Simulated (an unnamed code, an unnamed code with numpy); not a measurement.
# Band extrema and thermoelectric coefficients of ZnO, part 2 of 2

Wanted: the gap, valleys, effective masses and constant-relaxation-time transport of ZnO.

unnamed code; DFT PBEsol, scalar-relativistic, plane waves, PAW; PAW set soft_1.

So far, gap on the ground-state mesh (eV): step 2 (a first look on a coarse mesh) 0.707; step 3 (relaxation) 0.703; step 4 (tight relaxation) 0.701. The relaxed cell has a = 5.517, c = 3.241 Å (conventional setting).

### 5. Band mesh and path

A mesh of 10×10×16 points at fixed density shows where the extrema lie and feeds the interpolation.

input.yaml reads:

```yaml
crystal:
  lattice:
    - [5.5171567181, 0.0, 0.0]
    - [0.0, 5.5171567181, 0.0]
    - [0.0, 0.0, 3.2406092381]
  atoms:
    - { symbol: Zn, position: [0.1819376751, 0.1819376751, 0.5] }
    - { symbol: Zn, position: [0.8180623249, 0.8180623249, 0.5] }
    - { symbol: Zn, position: [0.6819376751, 0.3180623249, 0.0] }
    - { symbol: Zn, position: [0.3180623249, 0.6819376751, 0.0] }
    - { symbol: O, position: [0.818154031, 0.181845969, 0.5] }
    - { symbol: O, position: [0.181845969, 0.818154031, 0.5] }
    - { symbol: O, position: [0.681845969, 0.681845969, 0.0] }
    - { symbol: O, position: [0.318154031, 0.318154031, 0.0] }
kpoints:
  mp_grid: { grid: [4, 4, 8] }
  band_path:
    path:
      - [[0.0, 0.0, 0.0], [0.0, 0.5, 0.0], [0.5, 0.5, 0.0], [0.0, 0.0, 0.0], [0.0, 0.0, 0.5], [0.0, 0.5, 0.5], [0.5, 0.5, 0.5], [0.0, 0.0, 0.5]]
      - [[0.0, 0.5, 0.0], [0.0, 0.5, 0.5]]
      - [[0.5, 0.5, 0.0], [0.5, 0.5, 0.5]]
    npoints: 8
hamiltonian:
  xc: pbesol
  pseudopotentials: { kind: paw, paw: { folder: soft_1 }, xc_functional: pbe }
scf:
  occupations: { method: gaussian, width: 0.01 }
  n_extra_bands: 14
output:
  eigenvalues: true
  boltztrap: { nscf_kmesh: [10, 10, 16] }
basis:
  ecutwfc: 600.0
checkpoint:
  read: start.run
  write: ck
  compress: false
  write_wavefunctions: false
  write_every: 100000
```

Run with:

```
> dft run input.yaml --threads 4 --pin off --max-ram 16384MiB --backend cpu --events-out ev --progress --plain --runs-dir out
```

Numbers of over 12 decimals in the logs are rounded to 6 here.

The program printed:

```text
Warning: checkpoint.read: basis.xc_grid differs: saved 2, current 1 (points along each axis for each point of the dense box; where the key is left out runs that use forces, runs that use the stress, dielectric runs by a finite field, finite-displacement phonons, runs of phonons.displacement_patterns under a GGA or a meta-GGA, phonons by method: dfpt, dielectric runs by the response, runs on support functions, runs on [...]
[...]
Crystal: 8 atoms, lattice volume = 98.641 Å³
Basis set: ecut = 600 eV, 3293 PW (Γ)
Bands: 50, of which v1, the nominal top of the filled ones, is band 36 counted from 1 (35 counted from 0)
Symmetry: 16 space group operations
[...]
k-points: 30 of 128
[...]
SCF iter   1: F=—  HF=-15368.314607 eV  |F-HF|=—  |Δ(HF+E_count)|=         —  Δρ=1.29e-6  dr2=9.69e-10  ethr=1.92e-7  ⟨swp⟩=5.1  Hψ=11775  notcnv=0  defer=1
eigensolver tolerance schedule: the retry pair's looser diagonalisation over-reported the residual by 142439.29 of it (diagonalisation noise at an unbounded share of the residual, at the tolerance the schedule requests for it); recorded, not acted on — ethr = c·dr2/N_el stays at c = 1.0e-1
[...]
SCF iter   2: F=—  HF=-15368.314608 eV  |F-HF|=—  |Δ(HF+E_count)|=   1.31e-6  Δρ=9.75e-7  dr2=5.29e-10  ethr=1.35e-12  ⟨swp⟩=7.2  Hψ=6319  notcnv=0
SCF iter   3: F=-15368.314608 eV  HF=-15368.314608 eV  |F-HF|=6.00e-11  |Δ(HF+E_count)|=  1.31e-10  Δρ=4.36e-7  dr2=9.60e-11  ethr=1.00e-12  ⟨swp⟩=1.0  Hψ=3980  notcnv=0
SCF 1 converged in 3 iterations: F = -15368.314608 eV  dr2 = 9.60e-11
[...]
NSCF: frozen V_eff on 75 k-points
[...]
SCF converged after 3 iterations
Free energy (F): -15368.314608 eV
[...]
Internal energy: -15368.314608 eV  (E = F + TS)
E sigma→0 (E₀):  -15368.314608 eV
Fermi energy:    7.026566 eV
[...]
--- Band table (eV; the first three rows and the last of 30) ---
  k-point 0: bands = [... 32 lower, 6.1801, 6.4722, 6.4722, 6.6762, 7.3769, 11.8850, 11.8850, 13.4881, ... 10 higher]
  k-point 1: bands = [... 32 lower, 5.9754, 6.1076, 6.3690, 6.3690, 8.2342, 12.3239, 12.3239, 13.9075, ... 10 higher]
  k-point 2: bands = [... 32 lower, 5.2386, 5.8731, 6.0682, 6.0682, 9.5039, 13.3161, 13.3161, 14.0028, ... 10 higher]
  k-point 29: bands = [... 32 lower, 5.2612, 5.2612, 5.3088, 5.3088, 12.0589, 12.0589, 12.5421, 12.5421, ... 10 higher]
```

Run time: 19 s. Hardware: 4 threads of Arm Neoverse V2, shared host; peak memory 0.93 GiB; 76 s of CPU time.

The electronic bands at the labelled points (eV, zero at the Fermi level of the run; v1 is the highest filled band, c1 the lowest empty one):

```tsv
point	v4	v3	v2	v1	c1	c2	c3	c4
Γ	-0.85	-0.55	-0.55	-0.35	0.35	4.86	4.86	6.46
halfway	-1.10	-1.07	-0.64	-0.47	1.34	4.14	5.04	6.37
X	-0.87	-0.87	-0.78	-0.78	2.78	2.78	5.68	5.68
halfway	-0.97	-0.97	-0.94	-0.94	3.10	3.10	5.12	5.12
M	-1.23	-1.23	-1.14	-1.14	3.84	3.84	4.20	4.20
halfway	-1.23	-1.17	-0.72	-0.61	1.92	4.15	4.59	6.04
Γ	-0.85	-0.55	-0.55	-0.35	0.35	4.86	4.86	6.46
halfway	-1.79	-1.15	-0.96	-0.96	2.48	6.29	6.29	6.98
Z	-2.19	-2.19	-1.71	-1.71	5.42	5.42	7.50	7.50
halfway	-2.06	-2.06	-1.63	-1.63	5.40	5.40	7.00	7.00
R	-1.96	-1.96	-1.44	-1.44	5.50	5.50	6.31	6.31
halfway	-1.82	-1.82	-1.57	-1.57	5.16	5.16	6.01	6.01
A	-1.76	-1.76	-1.72	-1.72	5.03	5.03	5.51	5.51
halfway	-1.88	-1.80	-1.74	-1.71	5.03	5.55	6.14	6.81
Z	-2.19	-2.19	-1.71	-1.71	5.42	5.42	7.50	7.50
jump to X	-0.87	-0.87	-0.78	-0.78	2.78	2.78	5.68	5.68
halfway	-1.44	-1.44	-1.21	-1.21	3.94	3.94	6.88	6.88
R	-1.96	-1.96	-1.44	-1.44	5.50	5.50	6.31	6.31
jump to M	-1.23	-1.23	-1.14	-1.14	3.84	3.84	4.20	4.20
halfway	-1.88	-1.88	-1.35	-1.35	4.73	4.73	4.93	4.93
A	-1.76	-1.76	-1.72	-1.72	5.03	5.03	5.51	5.51
```

The path shows a direct gap of 0.70 eV (valence top at Γ, conduction bottom at Γ).

### 6. Curvature at the band edges

Central differences along 13 directions give the curvature at each extremum. Two step lengths are used, which the caption names.

input.yaml, the sections that differ from step 5:

```yaml
kpoints:
  mp_grid: { grid: [4, 4, 8] }
output:
  eigenvalues: true
  eigenstates:
    kpoints:
      - [0.0, 0.0, 0.0]
      - [0.007024662, 0.0, 0.0]
      - [0.0, 0.007024662, 0.0]
      - [0.0, 0.0, 0.004126072]
      - [0.004967186, 0.004967186, 0.0]
      - [0.004967186, -0.004967186, 0.0]
      - [0.004967186, 0.0, 0.002917573]
      - [0.004967186, 0.0, -0.002917573]
      [... 98 more points cut here ...]
# crystal, hamiltonian, scf, basis, checkpoint: as in step 5
```

The program printed:

```text
[...]
Crystal: 8 atoms, lattice volume = 98.641 Å³
Basis set: ecut = 600 eV, 3293 PW (Γ)
Bands: 50, of which v1, the nominal top of the filled ones, is band 36 counted from 1 (35 counted from 0)
Symmetry: 16 space group operations
[...]
k-points: 30 of 128
[...]
SCF iter   3: F=-15368.314608 eV  HF=-15368.314608 eV  |F-HF|=6.00e-11  |Δ(HF+E_count)|=  1.31e-10  Δρ=4.36e-7  dr2=9.60e-11  ethr=1.00e-12  ⟨swp⟩=1.0  Hψ=3980  notcnv=0
SCF 1 converged in 3 iterations: F = -15368.314608 eV  dr2 = 9.60e-11
[...]
SCF converged after 3 iterations
Free energy (F): -15368.314608 eV
[...]
Internal energy: -15368.314608 eV  (E = F + TS)
E sigma→0 (E₀):  -15368.314608 eV
Fermi energy:    7.026566 eV
[...]
--- Band table (eV; the first three rows and the last of 30) ---
  k-point 0: bands = [... 32 lower, 6.1801, 6.4722, 6.4722, 6.6762, 7.3769, 11.8850, 11.8850, 13.4881, ... 10 higher]
  k-point 1: bands = [... 32 lower, 5.9754, 6.1076, 6.3690, 6.3690, 8.2342, 12.3239, 12.3239, 13.9075, ... 10 higher]
  k-point 2: bands = [... 32 lower, 5.2386, 5.8731, 6.0682, 6.0682, 9.5039, 13.3161, 13.3161, 14.0028, ... 10 higher]
  k-point 29: bands = [... 32 lower, 5.2612, 5.2612, 5.3088, 5.3088, 12.0589, 12.0589, 12.5421, 12.5421, ... 10 higher]
```

Run time: 11 s. Hardware: 4 threads; peak memory 0.71 GiB; 43 s of CPU time.

Numbers from this step:

- gap: 0.7007 eV
- least direct gap at the extrema: 0.7007 eV

Principal masses from central differences at 0.008 and 0.03 1/Å; none where several bands meet, where no mass tensor could be fitted or where the gap at the point is too small for a parabola. Band extrema:

```tsv
band	point	k1	k2	k3	valleys in the zone	degeneracy	E - E_VBM (eV)	direct gap there (eV)	m1 (m_e)	m2 (m_e)	m3 (m_e)	DOS mass of one valley (m_e)	conductivity mass (m_e)	non-parabolicity (1/eV)
conduction	Γ	0	0	0	1	1	0.7007	0.7007	0.128	0.164	0.164	0.151	0.15	-
valence	Γ	0	0	0	1	1	0	0.7007	0.14	2.43	2.43	0.938	0.376	-
```

Cartesian directions of the cell. Directional masses, by row:

```tsv
band	point	branch from the edge	offset from the edge (eV)	m along 100 (m_e)	m along 010 (m_e)	m along 001 (m_e)	m along 110 (m_e)	m along 101 (m_e)	m along 011 (m_e)	m along 111 (m_e)
conduction	Γ	1	0	0.164	0.164	0.128	0.164	0.143	0.143	0.15
valence	Γ	1	0	2.41	2.41	0.139	2.41	0.264	0.264	0.376
```

The band alignment (eV, zero at the valence-band maximum):

```tsv
	energy (eV)
conduction Γ	0.70
valence Γ	0.00
```

The refined gap is 0.701 eV, within a few meV of the value on the ground-state mesh.

### 7. Boltzmann transport at constant relaxation time

Boltzmann transport with one relaxation time: doping only moves the chemical potential, and τ drops out of the Seebeck and Hall coefficients.

This step: DFT PBEsol, scalar-relativistic, plane waves, PAW; PAW set soft_1 (unnamed code with numpy post-processing).

This step gave:

| Property | Result |
| --- | --- |
| hole density-of-states mass at 300 K | 1.31 m_e, all valleys |
| electron density-of-states mass at 300 K | 0.159 m_e, all valleys; rough where light |
| gap used | 0.7007 eV |

Rigid bands, constant relaxation time; rows that the mesh does not resolve are left out; y agrees with x. Transport, by row, the first 40 of 44 rows:

```tsv
T (K)	doping (cm^-3, + holes)	mu - E_VBM (eV)	S x (uV/K)	S z (uV/K)	sigma/tau x (1/(Ω m s))	sigma/tau z (1/(Ω m s))	kappa_e/tau x (W/(m K s))	kappa_e/tau z (W/(m K s))	S² sigma/tau x (W/(m K² s))	S² sigma/tau z (W/(m K² s))	R_H, B along z (cm³/C)	Lorenz number (1e-8 V²/K²)	conductivity mass (m_e)	minority/majority carriers	mean S with tau ~ 1/DOS (uV/K)
300	-1.00e21	1.843	-8.7	-9.5	5.88e19	6.28e19	4.30e14	4.57e14	4.48e9	5.62e9	-0.00626	2.43	0.468	4.10e-33	-0.8
300	-3.00e20	1.347	-19	-17.6	2.34e19	2.66e19	1.69e14	1.92e14	8.45e9	8.27e9	-0.0207	2.41	0.346	2.90e-24	-4.7
300	-1.00e20	1.072	-29.9	-29.7	9.79e18	1.16e19	7.13e13	8.43e13	8.75e9	1.03e10	-0.0627	2.42	0.271	3.70e-19	-9.9
300	-3.00e19	0.8904	-54.7	-55	3.69e18	4.36e18	2.57e13	3.06e13	1.11e10	1.32e10	-0.209	2.33	0.216	1.40e-15	-26.8
300	-1.00e18	0.694	-259.5	-261.3	1.55e17	1.81e17	8.77e11	1.03e12	1.05e10	1.23e10	-6.29	1.89	0.172	8.20e-11	-199.5
300	-1.00e17	0.6296	-452.7	-454.4	1.57e16	1.82e16	8.70e10	1.02e11	3.22e9	3.76e9	-63	1.85	0.17	9.90e-9	-390.7
300	1.00e17	0.1532	771.3	705.1	1.14e15	6.78e15	7.12e9	2.95e10	6.79e8	3.37e9	51.2	1.61	0.933	1.00e-8	657.3
300	1.00e18	0.0935	573.1	507	1.14e16	6.76e16	7.12e10	2.95e11	3.75e9	1.74e10	5.11	1.61	0.935	1.00e-10	459.3
300	3.00e18	0.0648	478.8	412.9	3.43e16	2.02e17	2.14e11	8.83e11	7.86e9	3.44e10	1.7	1.62	0.939	1.10e-11	365.6
300	1.00e19	0.0324	376.4	311.1	1.15e17	6.57e17	7.14e11	2.92e12	1.63e10	6.36e10	0.505	1.63	0.954	9.50e-13	265.1
300	3.00e19	5.00e-4	284.9	221.6	3.49e17	1.86e18	2.16e12	8.57e12	2.83e10	9.13e10	0.164	1.68	0.992	9.20e-14	178.8
300	1.00e20	-0.0419	189.5	133.1	1.21e18	5.25e18	7.57e12	2.70e13	4.34e10	9.31e10	0.0455	1.83	1.1	5.40e-15	97.2
300	3.00e20	-0.098	115	71.6	3.73e18	1.15e19	2.53e13	7.14e13	4.93e10	5.89e10	0.0128	2.15	1.34	2.00e-16	38.4
300	1.00e21	-0.1916	78.3	48.8	1.14e19	2.25e19	9.02e13	1.76e14	6.98e10	5.36e10	0.00545	2.63	1.87	1.60e-18	-6.7
600	-3.00e20	1.341	-37.1	-33.8	2.32e19	2.63e19	3.36e14	3.77e14	3.20e10	3.01e10	-0.0208	2.4	0.349	2.60e-12	-10.3
600	-1.00e20	1.063	-59.1	-57.8	9.66e18	1.14e19	1.35e14	1.58e14	3.37e10	3.82e10	-0.063	2.33	0.275	1.70e-9	-22.1
600	-3.00e19	0.8747	-105.4	-105.7	3.53e18	4.19e18	4.55e13	5.37e13	3.93e10	4.68e10	-0.211	2.14	0.225	2.20e-7	-57.6
600	-1.00e19	0.7674	-171.8	-172.4	1.31e18	1.54e18	1.55e13	1.83e13	3.85e10	4.59e10	-0.634	1.98	0.204	5.20e-6	-116.3
600	-3.00e18	0.6842	-262.7	-263.7	4.11e17	4.84e17	4.65e12	5.48e12	2.84e10	3.37e10	-2.12	1.89	0.194	8.60e-5	-202.3
600	-1.00e18	0.6211	-353.2	-354.1	1.39e17	1.64e17	1.56e12	1.87e12	1.74e10	2.05e10	-6.34	1.88	0.191	8.80e-4	-290.8
600	-1.00e17	0.5033	-532.1	-514.5	1.53e16	1.82e16	3.30e11	6.98e11	4.33e9	4.82e9	-57.7	4.64	-	0.079	-478.8
600	1.00e17	0.3718	81.4	422.3	2.48e15	5.77e15	1.03e12	1.64e12	16400000	1.03e9	-162	57.4	-	0.079	-608.5
600	1.00e18	0.2569	668.4	609.7	1.19e16	4.03e16	3.73e11	6.47e11	5.31e9	1.50e10	4.37	3.63	1.32	9.30e-4	344.7
600	3.00e18	0.2	589.9	520.7	3.53e16	1.20e17	5.61e11	1.33e12	1.23e10	3.25e10	1.73	2.15	1.33	1.00e-4	439.2
600	1.00e19	0.1371	488.5	418.3	1.17e17	3.96e17	1.66e12	4.20e12	2.80e10	6.94e10	0.53	1.98	1.34	9.20e-6	360.9
600	3.00e19	0.0784	395.3	326.1	3.52e17	1.16e18	4.94e12	1.25e13	5.51e10	1.23e11	0.177	2	1.36	9.80e-7	270.5
600	1.00e20	0.0101	296.3	230.2	1.18e18	3.59e18	1.66e13	4.09e13	1.03e11	1.90e11	0.0538	2.08	1.42	7.90e-8	173.7
600	3.00e20	-0.0623	214.6	156.2	3.50e18	9.03e18	5.04e13	1.17e14	1.61e11	2.20e11	0.019	2.26	1.58	6.50e-9	94.2
600	1.00e21	-0.1639	147.5	108.8	1.11e19	2.13e19	1.57e14	3.27e14	2.42e11	2.52e11	0.00778	2.45	1.94	2.70e-10	31.2
900	-3.00e20	1.331	-55	-50.7	2.30e19	2.60e19	4.89e14	5.46e14	6.97e10	6.67e10	-0.0209	2.35	0.352	4.00e-8	-16
900	-1.00e20	1.047	-87.9	-85.6	9.43e18	1.11e19	1.91e14	2.20e14	7.29e10	8.12e10	-0.0635	2.24	0.282	4.80e-6	-37.2
900	-3.00e19	0.8476	-148.6	-148	3.34e18	3.96e18	6.22e13	7.24e13	7.38e10	8.67e10	-0.213	2.06	0.238	2.10e-4	-89.7
900	-1.00e19	0.7233	-224.3	-224	1.21e18	1.43e18	2.17e13	2.58e13	6.07e10	7.16e10	-0.64	2	0.221	0.0031	-161.3
900	-3.00e18	0.6174	-313.4	-309.3	3.89e17	4.61e17	8.54e12	1.21e13	3.82e10	4.42e10	-2.04	2.61	-	0.039	-251.9
900	-1.00e18	0.5456	-365.4	-341.1	1.67e17	2.02e17	7.52e12	1.38e13	2.23e10	2.35e10	-4.72	5.98	-	0.23	-325.2
900	-1.00e17	0.4945	-357.5	-281.5	9.31e16	1.18e17	1.02e13	2.01e13	1.19e10	9.39e9	-8.02	14.7	-	0.85	-378.3
900	1.00e17	0.4822	-341.6	-245.3	8.18e16	1.07e17	1.12e13	2.19e13	9.55e9	6.41e9	-8.89	18.2	-	0.85	-390.2
900	1.00e18	0.4323	-175.2	10.4	5.39e16	8.27e16	1.59e13	2.76e13	1.65e9	8960000	-10.6	34.7	-	0.24	-433
900	3.00e18	0.3647	259.8	386.1	5.12e16	1.06e17	1.68e13	2.25e13	3.46e9	1.58e10	-4.09	29.9	-	0.042	-431.8
900	1.00e19	0.274	509.2	480.7	1.16e17	2.82e17	9.19e12	1.31e13	3.01e10	6.52e10	0.336	6.81	1.65	0.0041	-91.8
```

Mean of the diagonal. Table of Seebeck coefficient by p-type doping:

```tsv
p-type doping (cm^-3)	300 K (μV/K)	600 K (μV/K)	900 K (μV/K)
1.0e17	749	195	-310
1.0e18	551	649	-113
3.0e18	457	567	302
1.0e19	355	465	500
3.0e19	264	372	447
1.0e20	171	274	351
3.0e20	100	195	266
1.0e21	68.5	135	186
```

The density of states has structure finer than the step of the table below, so its rows give means over 0.2 eV, whole bins alone (the curve runs from -1.5 to 2.2 eV). Peaks (eV: height): -1.34: 11.7.

The density of states by energy, zero at the valence-band maximum; means over each step:

```tsv
energy (eV)	density of states (states/eV/cell)
-1.4	8.93
-1.2	9.15
-1.0	7.60
-0.8	7.37
-0.6	5.04
-0.4	3.39
-0.2	1.29
0.0	0.130
0.2	0
0.4	0
0.6	5.0e-5
0.8	0.0153
1.0	0.0401
1.2	0.0703
1.4	0.103
1.6	0.139
1.8	0.180
2.0	0.232
```

The hot, lightly doped rows show conduction by both carriers. Its onset is set by the gap, which a semilocal level does not get right.

Settings: bands on 10×10×16 points, 1246 star functions (5 a point), sums on 60×60×99; no shift of the gap.

The thermal density-of-states mass of electrons, 0.16 mₑ, agrees with 0.15 mₑ from the curvature and the valley count.

### 8. Summary of results

- gap: 0.701 eV, direct
- valence-band maximum: Γ
- conduction-band minimum: Γ
- electron masses (mₑ): 0.128, 0.164, 0.164
- hole masses (mₑ): 0.14, 2.43, 2.43
- Seebeck coefficient at 300 K, p-type 1e19 cm⁻³ (x, y, z): 376, 376, 311 µV/K

In words: ZnO has a direct gap of 0.70 eV at this level, from Γ to Γ, with conductivity masses of 0.15 mₑ (from the curvature) for electrons and 0.38 mₑ for holes. At 1e20 cm⁻³ and 300 K the power factor over τ is larger for holes, by a factor of 6.5; equal relaxation times are assumed, which favours heavy bands. At low doping and high temperature, carriers excited across this gap cut the Seebeck coefficient and raise the Lorenz number. Between 1e17 and 1e18 cm⁻³ the Seebeck coefficient of holes falls by 198 µV/K, the (k/e) ln 10 = 198 µV/K a decade of a non-degenerate gas. Semilocal functionals usually give gaps that are too small, and light masses that are too light along with them. The PAW files were made for PBE, whichever functional acts on the valence electrons.

[Launcher and loader lines and one remark on files are left out of these logs.]

[Logs are printed without paths, hosts, clocks, repeated set-up lines and the standing remarks that a program may print on its own settings, such as how far it seeks lower states.]

[Hosts, paths, dates, database ids (printed as entryN), source tags and the programs' standing remarks are cut or masked in the printed files.]
